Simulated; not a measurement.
# BN under biaxial strain, [001] free, part 2 of 3

How do the gap, the valleys and the masses of BN change in a film strained to its substrate, grown along [001]? The cell was relaxed beforehand at this level; its volume lies 1.4 % under that of the starting entry.

DFT r2SCAN, scalar-relativistic, plane waves, PAW; PAW set soft_1.

So far, gap on the ground-state mesh (eV): step 2 (tighter thresholds) 4.99; step 4 (band edges, strain +0 %) 4.99; step 6 (band edges, strain -0.5 %) 4.94; step 8 (band edges, strain +0.5 %) 4.85.

## (10) Band edges, strain -1 %

input.yaml

```yaml
crystal:
  lattice:
    - [0.0, 1.7863891278, 1.8120765419]
    - [1.7863891278, 0.0, 1.8120765419]
    - [1.7863891278, 1.7863891278, 0.0]
  atoms:
    - { symbol: B, position: [0.0, 0.0, 0.0] }
    - { symbol: "N", position: [0.25, 0.25, 0.25] }
kpoints:
  mp_grid: { grid: [8, 8, 8] }
hamiltonian:
  xc: r2scan
  pseudopotentials: { kind: paw, paw: { folder: soft_1 } }
scf:
  occupations: { method: gaussian, width: 0.01 }
  n_extra_bands: 8
output:
  eigenvalues: true
  eigenstates:
    kpoints:
      - [0.0, 0.5, 0.5]
      - [0.0, 0.502274501, 0.502274501]
      - [0.002274501, 0.5, 0.502274501]
      - [0.002307208, 0.502307208, 0.5]
      - [0.001608315, 0.501608315, 0.503216631]
      - [-0.001608315, 0.501608315, 0.5]
      - [0.001631442, 0.503239757, 0.501608315]
      - [-0.001631442, 0.499976873, 0.501608315]
      [... 204 more points cut here ...]
checkpoint:
  read: start.run
  write: ck
  compress: false
  write_wavefunctions: false
  write_every: 100000
```

Started as:

```console
dft run input.yaml --threads 4 --pin off --max-ram 9216MiB --backend cpu --events-out ev --progress --plain --runs-dir out
```

Numbers of over 12 decimals in the logs are rounded to 6 here.

Log:

```text
[...]
Crystal: 2 atoms, lattice volume = 11.565 Å³
Basis set: ecut = 500 eV, 291 PW (Γ), exchange–correlation on 80×80×80 points (64 copies of the dense FFT grid, shifted against one another)
Bands: 12, of which v1, the nominal top of the filled ones, is band 4 counted from 1 (3 counted from 0)
Symmetry: 8 space group operations
[...]
k-points: 59 of 512 (time reversal used)
[...]
Fermi energy:    13.827895 eV
[...]
--- Band table (eV; the first three rows and the last of 59) ---
  k-point 0: bands = [-10.1981, 11.2389, 11.3882, 11.3882, 20.9658, 20.9658, 21.0697, 22.7113, ... 4 higher]
  k-point 1: bands = [-9.7992, 9.3507, 10.8777, 11.0002, 21.3795, 21.5841, 21.6768, 23.9562, ... 4 higher]
  k-point 2: bands = [-8.6434, 5.5364, 10.0595, 10.2348, 21.8529, 22.6309, 22.6414, 26.1672, ... 4 higher]
  k-point 58: bands = [-4.4703, 1.7377, 6.2759, 6.2759, 16.5285, 21.5218, 30.9480, 30.9480, ... 4 higher]
[key lines of the parts left out:]
SCF converged after 2 iterations
Free energy (F): -544.002327 eV
```

Wall time 1.2 s (4 threads of Arm Neoverse V2, shared host); peak memory 0.34 GiB; 4.2 s of CPU time.

Principal masses from central differences at 0.008 and 0.03 1/Å; none where several bands meet, where no mass tensor could be fitted or where the gap at the point is too small for a parabola; further search points (duplicates, points on the flank of a listed extremum, points without a mass tensor) are left out. Band extrema:

| band | point | k1 | k2 | k3 | valleys in the zone | degeneracy | E - E_VBM (eV) | direct gap there (eV) | m1 (m_e) | m2 (m_e) | m3 (m_e) | DOS mass of one valley (m_e) | conductivity mass (m_e) | non-parabolicity (1/eV) |
| --- | --- | --- | --- | --- | --- | --- | --- | --- | --- | --- | --- | --- | --- | --- |
| conduction | X | 0 | 0.5 | 0.5 | 2 | 1 | 4.879 | 10.19 | 0.29 | 0.293 | 0.854 | 0.417 | 0.373 | - |
| conduction | X | 0.5 | 0.5 | 0 | 1 | 1 | 5.14 | 10.25 | 0.289 | 0.289 | 0.887 | 0.42 | 0.373 | - |
| valence | Γ | 0 | 0 | 0 | 1 | 2 | 0 | 9.578 | - | - | - | - | - | - |

The gap is 4.879 eV, -115 meV against the first member of the series.

## (11) Cell, strain +1 %

input.yaml, the sections that differ from step 10:

```yaml
crystal:
  lattice:
    - [0.0, 1.822477797, 1.7967408957]
    - [1.822477797, 0.0, 1.7967408957]
    - [1.822477797, 1.822477797, 0.0]
  atoms:
    - { symbol: B, position: [0.0, 0.0, 0.0] }
    - { symbol: "N", position: [0.25, 0.25, 0.25] }
scf:
  occupations: { method: gaussian, width: 0.02 }
output:
  forces: true
  stress: true
  eigenvalues: true
# kpoints, hamiltonian: as in step 10
# checkpoint: removed
```

Log:

```text
[...]
Crystal: 2 atoms, lattice volume = 11.935 Å³
Basis set: ecut = 500 eV, 323 PW (Γ), exchange–correlation on 80×80×80 points (64 copies of the dense FFT grid, shifted against one another)
Bands: 8, of which v1, the nominal top of the filled ones, is band 4 counted from 1 (3 counted from 0)
Symmetry: 8 space group operations
[...]
k-points: 59 of 512 (time reversal used)
[...]
Free energy (F): -544.002609 eV
[...]
Internal energy: -544.002609 eV  (E = F + TS)
E sigma→0 (E₀):  -544.002609 eV
Fermi energy:    13.281504 eV
[...]
--- Stress (GPa, compression-positive) ---
       -8.905723       0.000000      -0.000000
        0.000000      -8.905723       0.000000
       -0.000000       0.000000      -0.001652
  P = ⅓ Tr σ = -5.9377 GPa (-59.377 kbar)
--- Band table (eV; the first three rows and the last of 59) ---
[...]
[key lines of the parts left out:]
SCF converged after 7 iterations
```

Elapsed: 0.59 s, on 4 threads; peak memory 0.35 GiB.

With a free strain of -0.43 %, built into this cell, the stress on the free axis is gone.

## (12) Band edges, strain +1 %

input.yaml, the sections that differ from step 11:

```yaml
scf:
  occupations: { method: gaussian, width: 0.01 }
  n_extra_bands: 8
output:
  eigenvalues: true
  eigenstates:
    kpoints:
      - [0.0, 0.5, 0.5]
      - [0.0, 0.502320451, 0.502320451]
      - [0.002320451, 0.5, 0.502320451]
      - [0.002287682, 0.502287682, 0.5]
      - [0.001640806, 0.501640806, 0.503281613]
      - [-0.001640806, 0.501640806, 0.5]
      - [0.001617635, 0.503258442, 0.501640806]
      - [-0.001617635, 0.500023171, 0.501640806]
      [... 151 more points cut here ...]
checkpoint:
  read: start.run
  write: ck
  compress: false
  write_wavefunctions: false
  write_every: 100000
# crystal, kpoints, hamiltonian: as in step 11
```

Log:

```text
[...]
Crystal: 2 atoms, lattice volume = 11.935 Å³
Basis set: ecut = 500 eV, 323 PW (Γ), exchange–correlation on 80×80×80 points (64 copies of the dense FFT grid, shifted against one another)
Bands: 12, of which v1, the nominal top of the filled ones, is band 4 counted from 1 (3 counted from 0)
Symmetry: 8 space group operations
[...]
k-points: 59 of 512 (time reversal used)
[...]
Fermi energy:    13.281477 eV
[...]
--- Band table (eV; the first three rows and the last of 59) ---
  k-point 0: bands = [-10.3402, 10.7842, 10.7842, 10.9229, 20.2669, 20.3692, 20.3692, 21.6603, ... 4 higher]
  k-point 1: bands = [-9.9515, 8.8838, 10.3851, 10.5034, 20.6263, 20.9299, 20.9528, 22.9602, ... 4 higher]
  k-point 2: bands = [-8.8272, 5.1561, 9.5938, 9.7595, 21.0073, 21.8955, 21.9465, 25.2192, ... 4 higher]
  k-point 58: bands = [-4.5868, 1.7228, 5.6601, 5.6601, 15.6401, 20.3601, 29.9792, 29.9792, ... 4 higher]
[key lines of the parts left out:]
SCF converged after 2 iterations
Free energy (F): -544.002609 eV
```

Wall time 1.1 s (4 threads); peak memory 0.34 GiB; 3.7 s of CPU time.

Principal masses from central differences at 0.008 and 0.03 1/Å; none where several bands meet, where no mass tensor could be fitted or where the gap at the point is too small for a parabola. Band extrema:

| band | point | k1 | k2 | k3 | valleys in the zone | degeneracy | E - E_VBM (eV) | direct gap there (eV) | m1 (m_e) | m2 (m_e) | m3 (m_e) | DOS mass of one valley (m_e) | conductivity mass (m_e) | non-parabolicity (1/eV) |
| --- | --- | --- | --- | --- | --- | --- | --- | --- | --- | --- | --- | --- | --- | --- |
| conduction | X | 0 | 0.5 | 0.5 | 2 | 1 | 4.966 | 10.03 | 0.29 | 0.293 | 0.889 | 0.423 | 0.376 | - |
| conduction | X | 0.5 | 0.5 | 0 | 1 | 1 | 4.717 | 9.98 | 0.294 | 0.294 | 0.856 | 0.42 | 0.377 | - |
| valence | Γ | 0 | 0 | 0 | 1 | 1 | 0 | 9.344 | 0.48 | 0.518 | 0.518 | 0.505 | 0.505 | - |

The gap is 4.717 eV, -277 meV against the first member of the series.

## (13) Cell, strain -1.5 %

input.yaml, the sections that differ from step 12:

```yaml
crystal:
  lattice:
    - [0.0, 1.7773669604, 1.8158138577]
    - [1.7773669604, 0.0, 1.8158138577]
    - [1.7773669604, 1.7773669604, 0.0]
  atoms:
    - { symbol: B, position: [0.0, 0.0, 0.0] }
    - { symbol: "N", position: [0.25, 0.25, 0.25] }
scf:
  occupations: { method: gaussian, width: 0.02 }
output:
  forces: true
  stress: true
  eigenvalues: true
# kpoints, hamiltonian: as in step 12
# checkpoint: removed
```

Log:

```text
[...]
Crystal: 2 atoms, lattice volume = 11.472 Å³
Basis set: ecut = 500 eV, 291 PW (Γ), exchange–correlation on 80×80×80 points (64 copies of the dense FFT grid, shifted against one another)
Bands: 8, of which v1, the nominal top of the filled ones, is band 4 counted from 1 (3 counted from 0)
Symmetry: 8 space group operations
[...]
k-points: 59 of 512 (time reversal used)
[...]
Free energy (F): -543.993513 eV
[...]
Internal energy: -543.993513 eV  (E = F + TS)
E sigma→0 (E₀):  -543.993513 eV
Fermi energy:    13.957573 eV
[...]
--- Stress (GPa, compression-positive) ---
       14.659366      -0.000000      -0.000000
       -0.000000      14.659366      -0.000000
       -0.000000      -0.000000       0.003045
  P = ⅓ Tr σ = 9.7739 GPa (97.739 kbar)
--- Band table (eV; the first three rows and the last of 59) ---
[...]
[key lines of the parts left out:]
SCF converged after 7 iterations
```

Run time: 0.59 s. Hardware: 4 threads; peak memory 0.35 GiB; 1.8 s of CPU time.

With a free strain of +0.63 %, built into this cell, the stress on the free axis is gone.

## (14) Band edges, strain -1.5 %

input.yaml, the sections that differ from step 13:

```yaml
scf:
  occupations: { method: gaussian, width: 0.01 }
  n_extra_bands: 8
output:
  eigenvalues: true
  eigenstates:
    kpoints:
      - [0.0, 0.5, 0.5]
      - [0.0, 0.502263014, 0.502263014]
      - [0.002263014, 0.5, 0.502263014]
      - [0.002311966, 0.502311966, 0.5]
      - [0.001600192, 0.501600192, 0.503200385]
      - [-0.001600192, 0.501600192, 0.5]
      - [0.001634807, 0.503234999, 0.501600192]
      - [-0.001634807, 0.499965386, 0.501600192]
      [... 204 more points cut here ...]
checkpoint:
  read: start.run
  write: ck
  compress: false
  write_wavefunctions: false
  write_every: 100000
# crystal, kpoints, hamiltonian: as in step 13
```

Log:

```text
[...]
Crystal: 2 atoms, lattice volume = 11.472 Å³
Basis set: ecut = 500 eV, 291 PW (Γ), exchange–correlation on 80×80×80 points (64 copies of the dense FFT grid, shifted against one another)
Bands: 12, of which v1, the nominal top of the filled ones, is band 4 counted from 1 (3 counted from 0)
Symmetry: 8 space group operations
[...]
k-points: 59 of 512 (time reversal used)
[...]
Fermi energy:    13.957552 eV
[...]
--- Band table (eV; the first three rows and the last of 59) ---
  k-point 0: bands = [-10.1604, 11.3194, 11.5471, 11.5471, 21.1239, 21.1239, 21.2803, 22.9829, ... 4 higher]
  k-point 1: bands = [-9.7588, 9.4707, 10.9773, 11.1622, 21.5356, 21.7507, 21.9098, 24.2165, ... 4 higher]
  k-point 2: bands = [-8.5946, 5.6367, 10.1374, 10.4037, 22.0209, 22.8233, 22.8682, 26.4160, ... 4 higher]
  k-point 58: bands = [-4.4400, 1.7441, 6.4381, 6.4381, 16.7632, 21.8214, 31.1978, 31.1978, ... 4 higher]
[key lines of the parts left out:]
SCF converged after 2 iterations
Free energy (F): -543.993513 eV
```

Run time: 1.2 s. Hardware: 4 threads; peak memory 0.34 GiB; 4.3 s of CPU time.

Principal masses from central differences at 0.008 and 0.03 1/Å; none where several bands meet, where no mass tensor could be fitted or where the gap at the point is too small for a parabola; further search points (duplicates, points on the flank of a listed extremum, points without a mass tensor) are left out. Band extrema:

| band | point | k1 | k2 | k3 | valleys in the zone | degeneracy | E - E_VBM (eV) | direct gap there (eV) | m1 (m_e) | m2 (m_e) | m3 (m_e) | DOS mass of one valley (m_e) | conductivity mass (m_e) | non-parabolicity (1/eV) |
| --- | --- | --- | --- | --- | --- | --- | --- | --- | --- | --- | --- | --- | --- | --- |
| conduction | X | 0 | 0.5 | 0.5 | 2 | 1 | 4.821 | 10.23 | 0.289 | 0.294 | 0.843 | 0.415 | 0.373 | - |
| conduction | X | 0.5 | 0.5 | 0 | 1 | 1 | 5.216 | 10.33 | 0.288 | 0.288 | 0.895 | 0.42 | 0.372 | - |
| valence | Γ | 0 | 0 | 0 | 1 | 2 | 0 | 9.577 | - | - | - | - | - | - |

The gap is 4.821 eV, -173 meV against the first member of the series.

## (15) Cell, strain +1.5 %

input.yaml, the sections that differ from step 14:

```yaml
crystal:
  lattice:
    - [0.0, 1.8314999643, 1.7928746183]
    - [1.8314999643, 0.0, 1.7928746183]
    - [1.8314999643, 1.8314999643, 0.0]
  atoms:
    - { symbol: B, position: [0.0, 0.0, 0.0] }
    - { symbol: "N", position: [0.25, 0.25, 0.25] }
scf:
  occupations: { method: gaussian, width: 0.02 }
output:
  forces: true
  stress: true
  eigenvalues: true
# kpoints, hamiltonian: as in step 14
# checkpoint: removed
```

Log:

```text
[...]
Crystal: 2 atoms, lattice volume = 12.028 Å³
Basis set: ecut = 500 eV, 323 PW (Γ), exchange–correlation on 80×80×80 points (64 copies of the dense FFT grid, shifted against one another)
Bands: 8, of which v1, the nominal top of the filled ones, is band 4 counted from 1 (3 counted from 0)
Symmetry: 8 space group operations
[...]
k-points: 59 of 512 (time reversal used)
[...]
Free energy (F): -543.994467 eV
[...]
Internal energy: -543.994467 eV  (E = F + TS)
E sigma→0 (E₀):  -543.994467 eV
Fermi energy:    13.137369 eV
[...]
--- Stress (GPa, compression-positive) ---
      -13.118885      -0.000000       0.000000
       -0.000000     -13.118885       0.000000
       -0.000000       0.000000      -0.007717
  P = ⅓ Tr σ = -8.7485 GPa (-87.485 kbar)
--- Band table (eV; the first three rows and the last of 59) ---
[...]
[key lines of the parts left out:]
SCF converged after 7 iterations
```

The job ended after 0.6 s (4 threads; peak memory 0.35 GiB; 1.9 s of CPU time).

With a free strain of -0.64 %, built into this cell, the stress on the free axis is gone.

## (16) Band edges, strain +1.5 %

input.yaml, the sections that differ from step 15:

```yaml
scf:
  occupations: { method: gaussian, width: 0.01 }
  n_extra_bands: 8
output:
  eigenvalues: true
  eigenstates:
    kpoints:
      - [0.0, 0.5, 0.5]
      - [0.0, 0.502331938, 0.502331938]
      - [0.002331938, 0.5, 0.502331938]
      - [0.002282759, 0.502282759, 0.5]
      - [0.001648929, 0.501648929, 0.503297859]
      - [-0.001648929, 0.501648929, 0.5]
      - [0.001614154, 0.503263084, 0.501648929]
      - [-0.001614154, 0.500034775, 0.501648929]
      [... 151 more points cut here ...]
checkpoint:
  read: start.run
  write: ck
  compress: false
  write_wavefunctions: false
  write_every: 100000
# crystal, kpoints, hamiltonian: as in step 15
```

Log:

```text
[...]
Crystal: 2 atoms, lattice volume = 12.028 Å³
Basis set: ecut = 500 eV, 323 PW (Γ), exchange–correlation on 80×80×80 points (64 copies of the dense FFT grid, shifted against one another)
Bands: 12, of which v1, the nominal top of the filled ones, is band 4 counted from 1 (3 counted from 0)
Symmetry: 8 space group operations
[...]
k-points: 59 of 512 (time reversal used)
[...]
Fermi energy:    13.137344 eV
[...]
--- Band table (eV; the first three rows and the last of 59) ---
  k-point 0: bands = [-10.3737, 10.6404, 10.6404, 10.8447, 20.0752, 20.2279, 20.2279, 21.4051, ... 4 higher]
  k-point 1: bands = [-9.9874, 8.7702, 10.2388, 10.4144, 20.4119, 20.7807, 20.8024, 22.7219, ... 4 higher]
  k-point 2: bands = [-8.8707, 5.0657, 9.4416, 9.6866, 20.7685, 21.7189, 21.8073, 24.9931, ... 4 higher]
  k-point 58: bands = [-4.6155, 1.7211, 5.5139, 5.5139, 15.4300, 20.0784, 29.7434, 29.7434, ... 4 higher]
[key lines of the parts left out:]
SCF converged after 2 iterations
Free energy (F): -543.994467 eV
```

It took 1 s on 4 threads; peak memory 0.34 GiB.

Principal masses from central differences at 0.008 and 0.03 1/Å; none where several bands meet, where no mass tensor could be fitted or where the gap at the point is too small for a parabola. Band extrema:

| band | point | k1 | k2 | k3 | valleys in the zone | degeneracy | E - E_VBM (eV) | direct gap there (eV) | m1 (m_e) | m2 (m_e) | m3 (m_e) | DOS mass of one valley (m_e) | conductivity mass (m_e) | non-parabolicity (1/eV) |
| --- | --- | --- | --- | --- | --- | --- | --- | --- | --- | --- | --- | --- | --- | --- |
| conduction | X | 0 | 0.5 | 0.5 | 2 | 1 | 4.955 | 9.984 | 0.289 | 0.294 | 0.897 | 0.424 | 0.376 | - |
| conduction | X | 0.5 | 0.5 | 0 | 1 | 1 | 4.585 | 9.916 | 0.296 | 0.296 | 0.849 | 0.421 | 0.378 | - |
| valence | Γ | 0 | 0 | 0 | 1 | 1 | 0 | 9.23 | 0.479 | 0.509 | 0.509 | 0.499 | 0.499 | - |

The gap is 4.585 eV, -409 meV against the first member of the series.

## (17) Cell, strain -2 %

input.yaml, the sections that differ from step 16:

```yaml
crystal:
  lattice:
    - [0.0, 1.7683447931, 1.8195590271]
    - [1.7683447931, 0.0, 1.8195590271]
    - [1.7683447931, 1.7683447931, 0.0]
  atoms:
    - { symbol: B, position: [0.0, 0.0, 0.0] }
    - { symbol: "N", position: [0.25, 0.25, 0.25] }
scf:
  occupations: { method: gaussian, width: 0.02 }
output:
  forces: true
  stress: true
  eigenvalues: true
# kpoints, hamiltonian: as in step 16
# checkpoint: removed
```

Log:

```text
[...]
Crystal: 2 atoms, lattice volume = 11.380 Å³
Basis set: ecut = 500 eV, 283 PW (Γ), exchange–correlation on 80×80×80 points (64 copies of the dense FFT grid, shifted against one another)
Bands: 8, of which v1, the nominal top of the filled ones, is band 4 counted from 1 (3 counted from 0)
Symmetry: 8 space group operations
[...]
k-points: 59 of 512 (time reversal used)
[...]
Free energy (F): -543.980981 eV
[...]
Internal energy: -543.980981 eV  (E = F + TS)
E sigma→0 (E₀):  -543.980981 eV
Fermi energy:    14.089660 eV
[...]
--- Stress (GPa, compression-positive) ---
       19.915906       0.000000      -0.000000
       -0.000000      19.915906      -0.000000
       -0.000000      -0.000000       0.008985
  P = ⅓ Tr σ = 13.2803 GPa (132.803 kbar)
--- Band table (eV; the first three rows and the last of 59) ---
[...]
[key lines of the parts left out:]
SCF converged after 7 iterations
```

Run time: 0.59 s. Hardware: 4 threads; peak memory 0.35 GiB.

With a free strain of +0.84 %, built into this cell, the stress on the free axis is gone.

## (18) Band edges, strain -2 %

input.yaml, the sections that differ from step 17:

```yaml
scf:
  occupations: { method: gaussian, width: 0.01 }
  n_extra_bands: 8
output:
  eigenvalues: true
  eigenstates:
    kpoints:
      - [0.0, 0.5, 0.5]
      - [0.0, 0.502251527, 0.502251527]
      - [0.002251527, 0.5, 0.502251527]
      - [0.002316735, 0.502316735, 0.5]
      - [0.00159207, 0.50159207, 0.503184139]
      - [-0.00159207, 0.50159207, 0.5]
      - [0.001638179, 0.503230248, 0.50159207]
      - [-0.001638179, 0.499953891, 0.50159207]
      [... 204 more points cut here ...]
checkpoint:
  read: start.run
  write: ck
  compress: false
  write_wavefunctions: false
  write_every: 100000
# crystal, kpoints, hamiltonian: as in step 17
```

Log:

```text
[...]
Crystal: 2 atoms, lattice volume = 11.380 Å³
Basis set: ecut = 500 eV, 283 PW (Γ), exchange–correlation on 80×80×80 points (64 copies of the dense FFT grid, shifted against one another)
Bands: 12, of which v1, the nominal top of the filled ones, is band 4 counted from 1 (3 counted from 0)
Symmetry: 8 space group operations
[...]
k-points: 59 of 512 (time reversal used)
[...]
Fermi energy:    14.089640 eV
[...]
--- Band table (eV; the first three rows and the last of 59) ---
  k-point 0: bands = [-10.1218, 11.3999, 11.7090, 11.7090, 21.2852, 21.2852, 21.4945, 23.2573, ... 4 higher]
  k-point 1: bands = [-9.7175, 9.5913, 11.0792, 11.3273, 21.6869, 21.9203, 22.1526, 24.4803, ... 4 higher]
  k-point 2: bands = [-8.5449, 5.7388, 10.2161, 10.5760, 22.1713, 23.0185, 23.1156, 26.6688, ... 4 higher]
  k-point 58: bands = [-4.4097, 1.7513, 6.6035, 6.6035, 17.0029, 22.1247, 31.4500, 31.4500, ... 4 higher]
[key lines of the parts left out:]
SCF converged after 2 iterations
Free energy (F): -543.980981 eV
```

The job ended after 1.2 s (4 threads; peak memory 0.34 GiB; 4.2 s of CPU time).

Principal masses from central differences at 0.008 and 0.03 1/Å; none where several bands meet, where no mass tensor could be fitted or where the gap at the point is too small for a parabola; further search points (duplicates, points on the flank of a listed extremum, points without a mass tensor) are left out. Band extrema:

| band | point | k1 | k2 | k3 | valleys in the zone | degeneracy | E - E_VBM (eV) | direct gap there (eV) | m1 (m_e) | m2 (m_e) | m3 (m_e) | DOS mass of one valley (m_e) | conductivity mass (m_e) | non-parabolicity (1/eV) |
| --- | --- | --- | --- | --- | --- | --- | --- | --- | --- | --- | --- | --- | --- | --- |
| conduction | X | 0 | 0.5 | 0.5 | 2 | 1 | 4.761 | 10.27 | 0.288 | 0.295 | 0.838 | 0.414 | 0.372 | - |
| conduction | X | 0.5 | 0.5 | 0 | 1 | 1 | 5.294 | 10.4 | 0.286 | 0.286 | 0.903 | 0.42 | 0.371 | - |
| valence | Γ | 0 | 0 | 0 | 1 | 2 | 0 | 9.576 | - | - | - | - | - | - |

The gap is 4.761 eV, -233 meV against the first member of the series.

[end of part 2 of 3]

[Launcher and loader lines and one remark on files are left out of these logs.]

[Logs are printed without paths, hosts, clocks, repeated set-up lines and the standing remarks that a program may print on its own settings, such as how far it seeks lower states.]

[Hosts, paths, dates, database ids (printed as entryN), source tags and the programs' standing remarks are cut or masked in the printed files.]
